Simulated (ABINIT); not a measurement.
**Quasiparticle gap of BeSe (F-43m) in ABINIT**

Wanted: ground state, empty states, screening and self-energy for BeSe (F-43m).

Program: ABINIT 10.8.3. Level of theory: PBE and many-body steps on it, plane waves. Results are calculated unless marked as measured.

Most raw output is cut from this account.

The database entry behind the starting cell differs from later determinations by our own check (about 1.3 % short), so it need not match the best structure at ambient conditions.

## Step 1: Starting point

It takes space group F-43m (No. 216, cubic). Conventional cell: a = 5.070 Å, b = 5.070 Å, c = 5.070 Å, α = 90.00°, β = 90.00°, γ = 90.00°. Be has 4 Se at 2.20 Å nearest. Nearest to Se lie 4 Be at 2.20 Å. Farther neighbours and most contacts between anions are not listed.

Coordinates:

```cif
data_structure
_symmetry_space_group_name_H-M 'P 1'
_symmetry_Int_Tables_number 1
_cell_length_a 3.5850
_cell_length_b 3.5850
_cell_length_c 3.5850
_cell_angle_alpha 60.000
_cell_angle_beta 60.000
_cell_angle_gamma 60.000
_cell_volume 32.58
loop_
_atom_site_label
_atom_site_type_symbol
_atom_site_fract_x
_atom_site_fract_y
_atom_site_fract_z
_atom_site_occupancy
Be1 Be 0.00000 0.00000 0.00000 1
Se2 Se 0.25000 0.25000 0.25000 1
```

The cell and positions come from the Crystallography Open Database and are kept as given unless a step says otherwise.

## Step 2: Ground state

This step: ABINIT 10.8.3; DFT, PBE, plane waves, norm-conserving pseudopotentials.

The ground-state density comes first.

run.abi

```
acell 3*1.0 Angstrom
rprim 
  0.000000000000 2.535000000000 2.535000000000
  2.535000000000 -0.000000000000 2.535000000000
  2.535000000000 2.535000000000 -0.000000000000
ntypat 2
znucl 4 34
natom 2
typat 1 2
xred 
  0.000000000000 0.000000000000 0.000000000000
  0.250000000000 0.250000000000 0.250000000000
pp_dirpath "pseudos"
pseudos "Be.upf, Se.upf"
ecut 49
ngkpt 8 8 8
nshiftk 1
shiftk 0 0 0
kptopt 1
chksymbreak 0
nband 19
occopt 1
tolvrs 1e-10
nstep 60
prtwf 0
optforces 0
optstress 0
indata_prefix "in"
outdata_prefix "out"
tmpdata_prefix "tmp"
```

The run is started by

```bash
OMP_NUM_THREADS=1 mpirun -n 4 abinit run.abi > log
```

Elapsed: 29 s, on 4 MPI ranks of Intel Xeon Platinum 8259CL at 2.50GHz (Skylake/Cascade Lake), shared host; peak memory 0.37 GiB; 1.9 min of CPU time.

This step gave:

| Item | Value |
| --- | --- |
| total energy | -9590.8133 eV |
| gap | 2.536 eV |
| k of the valence top | 0, 0, 0 |
| k of the conduction bottom | 0.5, 0.5, 0 |
| least direct gap | 4.698 eV |

The gap is indirect, with the least direct gap 2.16 eV higher.

## Step 3: Bands along the symmetry lines

The cheap functional maps the bands first; the places of the edges decide which points the dearer methods must see.

run.abi

```
acell 3*1.0 Angstrom
rprim 
  0.000000000000 2.535000000000 2.535000000000
  2.535000000000 -0.000000000000 2.535000000000
  2.535000000000 2.535000000000 -0.000000000000
ntypat 2
znucl 4 34
natom 2
typat 1 2
xred 
  0.000000000000 0.000000000000 0.000000000000
  0.250000000000 0.250000000000 0.250000000000
pp_dirpath "pseudos"
pseudos "Be.upf, Se.upf"
ecut 49
iscf -2
irdden 1
kptopt 0
nkpt 50
kpt 
  0.00000000 0.00000000 0.00000000
  -0.06250000 -0.06250000 0.00000000
  -0.12500000 -0.12500000 0.00000000
  -0.18750000 -0.18750000 0.00000000
  -0.25000000 -0.25000000 0.00000000
  -0.31250000 -0.31250000 0.00000000
  -0.37500000 -0.37500000 0.00000000
  -0.43750000 -0.43750000 0.00000000
  -0.50000000 -0.50000000 0.00000000
  -0.48437500 -0.48437500 0.03125000
  -0.46875000 -0.46875000 0.06250000
  -0.45312500 -0.45312500 0.09375000
  -0.43750000 -0.43750000 0.12500000
  -0.42187500 -0.42187500 0.15625000
  -0.40625000 -0.40625000 0.18750000
  -0.39062500 -0.39062500 0.21875000
  -0.37500000 -0.37500000 0.25000000
  -0.37500000 0.00000000 0.37500000
  -0.32812500 0.00000000 0.32812500
  -0.28125000 0.00000000 0.28125000
  -0.23437500 0.00000000 0.23437500
  -0.18750000 0.00000000 0.18750000
  -0.14062500 0.00000000 0.14062500
  -0.09375000 0.00000000 0.09375000
  -0.04687500 0.00000000 0.04687500
  0.00000000 0.00000000 0.00000000
  0.00000000 0.00000000 0.06250000
  0.00000000 0.00000000 0.12500000
  0.00000000 0.00000000 0.18750000
  0.00000000 0.00000000 0.25000000
  0.00000000 0.00000000 0.31250000
  0.00000000 0.00000000 0.37500000
  0.00000000 0.00000000 0.43750000
  0.00000000 0.00000000 0.50000000
  -0.06250000 -0.03125000 0.46875000
  -0.12500000 -0.06250000 0.43750000
  -0.18750000 -0.09375000 0.40625000
  -0.25000000 -0.12500000 0.37500000
  -0.31250000 -0.15625000 0.34375000
  -0.37500000 -0.18750000 0.31250000
  -0.43750000 -0.21875000 0.28125000
  -0.50000000 -0.25000000 0.25000000
  -0.50000000 -0.28125000 0.21875000
  -0.50000000 -0.31250000 0.18750000
  -0.50000000 -0.34375000 0.15625000
  -0.50000000 -0.37500000 0.12500000
  -0.50000000 -0.40625000 0.09375000
  -0.50000000 -0.43750000 0.06250000
  -0.50000000 -0.46875000 0.03125000
  -0.50000000 -0.50000000 0.00000000
istwfk *1
nband 21
nbdbuf 2
tolwfr 1e-08
nstep 40
prtwf 0
prtvol 0
indata_prefix "in"
outdata_prefix "out"
tmpdata_prefix "tmp"
```

The job ended after 22 s (4 MPI ranks; peak memory 0.35 GiB; 88 s of CPU time).

Numbers from this step:

```
gap                        : 2.536 eV
k of the valence top       : 0, 0, 0
k of the conduction bottom : -0.5, -0.5, 0
least direct gap           : 4.698 eV
```

The gap is 2.536 eV, as in the run before at this level.

The electronic bands at the labelled points (eV, zero at the top of the highest filled band):

```tsv
point	band 11	band 12	band 13	band 14	band 15	band 16	band 17	band 18
Γ	-14.09	0.00	0.00	0.00	4.70	5.02	5.02	5.02
halfway	-13.28	-3.03	-1.75	-1.75	3.74	5.88	8.19	8.19
X	-12.14	-5.30	-2.81	-2.81	2.54	4.20	12.10	12.10
halfway	-12.13	-5.18	-3.38	-2.69	3.04	4.85	11.39	11.53
U	-12.15	-4.85	-4.26	-2.35	3.72	6.92	9.95	10.39
jump to K	-12.15	-4.85	-4.26	-2.35	3.72	6.92	9.95	10.39
halfway	-13.21	-3.79	-2.32	-0.66	5.47	6.23	6.70	8.00
Γ	-14.09	0.00	0.00	0.00	4.70	5.02	5.02	5.02
halfway	-13.48	-3.55	-0.67	-0.67	4.63	5.96	5.96	8.65
L	-12.64	-5.99	-1.14	-1.14	4.50	5.99	5.99	10.14
halfway	-12.39	-5.47	-3.00	-1.99	5.51	5.84	8.55	9.92
W	-12.10	-4.58	-4.04	-3.50	6.20	7.30	7.40	8.29
halfway	-12.12	-5.06	-3.32	-3.19	3.79	5.26	10.28	10.81
X	-12.14	-5.30	-2.81	-2.81	2.54	4.20	12.10	12.10
```

## Step 4: Empty states on the mesh, 4×4×4 mesh, 48 bands

The sums over transitions need many empty states on a uniform mesh; this step solves for them.

run.abi

```
acell 3*1.0 Angstrom
rprim 
  0.000000000000 2.535000000000 2.535000000000
  2.535000000000 -0.000000000000 2.535000000000
  2.535000000000 2.535000000000 -0.000000000000
ntypat 2
znucl 4 34
natom 2
typat 1 2
xred 
  0.000000000000 0.000000000000 0.000000000000
  0.250000000000 0.250000000000 0.250000000000
pp_dirpath "pseudos"
pseudos "Be.upf, Se.upf"
ecut 49
ngkpt 4 4 4
nshiftk 1
shiftk 0 0 0
kptopt 1
chksymbreak 0
iscf -2
irdden 1
istwfk *1
nband 48
nbdbuf 4
tolwfr 1e-09
nstep 60
prtvol 0
indata_prefix "in"
outdata_prefix "out"
tmpdata_prefix "tmp"
```

Wall time 12 s (4 MPI ranks); peak memory 0.32 GiB.

Numbers from this step:

* gap: 2.536 eV
* k of the valence top: 0, 0, 0
* k of the conduction bottom: 0.5, 0.5, 0
* least direct gap: 4.698 eV
* k points computed: 8
* lowest point of the top converged band, above the valence top: 44.70 eV

On this mesh the gap is 2.536 eV.

## Step 5: Screening, 4×4×4 mesh, 44 bands, screening to 106.1 eV

The RPA dielectric matrix is built and inverted for each q.

This step: RPA screening on PBE, plane waves, norm-conserving pseudopotentials.

run.abi, as its differences from that of step 4:

```diff
@@ -20,10 +20,11 @@
 chksymbreak 0
-iscf -2
-irdden 1
 istwfk *1
-nband 48
-nbdbuf 4
-tolwfr 1e-09
-nstep 60
-prtvol 0
+occopt 1
+irdwfk 1
+optdriver 3
+nband 44
+ecuteps 3.9
+inclvkb 2
+awtr 1
+symchi 1
 indata_prefix "in"
```

The job ended after 12 s (4 MPI ranks; peak memory 0.59 GiB).

Numbers from this step:

```yaml
eps_infinity_with_local_fields_on_this_mesh_along_the_program_s_q_direction: 6.944
the_same_without_local_fields: 7.942
plasma_frequency: 34.42 eV
plane_waves_in_the_screening_matrix: 65
```

Local fields lower ε∞ by 13 %. On a Γ-centred mesh this coarse the value itself is usually too large, while a short band sum pulls it down.

## Step 6: Self-energy, 4×4×4 mesh, 44 bands, screening to 106.1 eV

The self-energy is evaluated for the states that the input lists, and the levels follow from it, in one-shot runs by the linearised quasiparticle equation.

This step: G0W0 on PBE, plane waves, norm-conserving pseudopotentials.

run.abi, as its differences from that of step 5:

```diff
@@ -23,8 +23,17 @@
 irdwfk 1
-optdriver 3
+optdriver 4
 nband 44
+gwcalctyp 0
+ecutsigx 49
+symsigma 1
+nkptgw 2
+kptgw 
+  0.0000000000 0.0000000000 0.0000000000
+  0.5000000000 0.5000000000 0.0000000000
+bdgw 
+  12 18
+  13 16
 ecuteps 3.9
-inclvkb 2
-awtr 1
-symchi 1
+irdscr 1
+ppmodel 1
 indata_prefix "in"
```

It took 4.9 s on 4 MPI ranks; peak memory 0.63 GiB; 19 s of CPU time.

Numbers from this step:

| Quantity | Value |
| --- | --- |
| G0W0 gap on the points computed | 3.33 eV |
| starting gap on the mesh | 2.536 eV |
| k of the valence top | 0, 0, 0 |
| k of the conduction bottom | 0.5, 0.5, 0 |
| Z at the valence top | 0.815 |
| Z at the conduction bottom | 0.83 |
| least direct G0W0 gap on the computed points | 5.793 eV |

The gap on the mesh goes from 2.54 eV to 3.33 eV, a correction of +0.79 eV.

Limits: finite bands, cutoff and mesh; no spin-orbit coupling; coarse k mesh. v1 is the top filled band, c1 the lowest empty one. Levels before and after the correction, in eV, zero at the valence-band top of each column:

```tsv
	conduction bottom	valence top
Kohn-Sham	2.54	0.00
G0W0	3.33	0.00
```

```tsv
	level	energy (eV)
Kohn-Sham	Γ v3-v1	0.000
Kohn-Sham	Γ c1	4.698
Kohn-Sham	Γ c2-c4	5.020
Kohn-Sham	(0.5 0.5 0) v2-v1	-2.812
Kohn-Sham	(0.5 0.5 0) c1	2.536
Kohn-Sham	(0.5 0.5 0) c2	4.195
G0W0	Γ v3-v1	0.000
G0W0	Γ c1	5.793
G0W0	Γ c2-c4	6.285
G0W0	(0.5 0.5 0) v2-v1	-3.137
G0W0	(0.5 0.5 0) c1	3.330
G0W0	(0.5 0.5 0) c2	5.206
```

## Step 7: Where the time went

Times are wall times on 4 MPI ranks of Intel Xeon Platinum 8259CL at 2.50GHz (Skylake/Cascade Lake), shared host, good to a factor of about two.

```tsv
step	time	share	memory (GiB)
ground state	29 s	36 %	0.37
bands along the symmetry lines	22 s	27 %	0.35
empty states on the mesh	12 s	15 %	0.32
screening	12 s	15 %	0.59
self-energy	4.9 s	6 %	0.63
```

## Step 8: Summary of results

```yaml
pbe_gap: 2.54 eV, indirect
g0w0_gap_on_the_mesh: 3.33 eV
gw_settings: 4×4×4 mesh, 44 bands, screening to 106.1 eV, Godby-Needs plasmon pole
known_limits: not at the basis limit; no spin-orbit coupling; coarse k mesh
```

In words: G0W0 moves the gap on the mesh from 2.54 eV to 3.33 eV (+0.79 eV), with Z of 0.81 and 0.83 at the edges. Local fields lower the RPA ε∞ on this mesh from 7.94 to 6.94; a Γ-centred mesh this coarse tends to raise both, most where the direct gap is narrow, while a short band sum lowers them. Only 2 of the mesh's irreducible points were corrected, so a valley elsewhere could overtake. Bands and cutoff are finite, so the gap is not at the basis limit. The miss can reach some tenths of an eV and take either sign; the mesh is an error of its own. In the G0W0 run levels were corrected at 2 k points alone, so a gap called «on the mesh» is the least over those, and an edge elsewhere would be missed. The 4×4×4 mesh is coarse for this cell, which bears on the long-range parts of exchange and screening. The many-body steps are scalar-relativistic: spin-orbit coupling is not in them.

[Paths, hosts, dates, memory and timing lines, banners, echoed tables and standing remarks are left out of the program output.]

[Logs are printed without paths, hosts, clocks, repeated set-up lines and the standing remarks that a program may print on its own settings, such as how far it seeks lower states.]

[Runs of the session that timed out or met a known fault of the program may be left out.]

[Hosts, paths, dates, database ids (printed as entryN), source tags and the programs' standing remarks are cut or masked in the printed files.]

[G0W0 gaps are taken among the corrected bands and points alone; a level outside them can change the order at an edge.]

[Where the unnamed code stands beside ABINIT at settings called matched, ABINIT's density can come from a denser mesh and the files from another edition; pairs whose starting gaps differed by over 0.03 eV were left out, so agreement reads better than it is.]
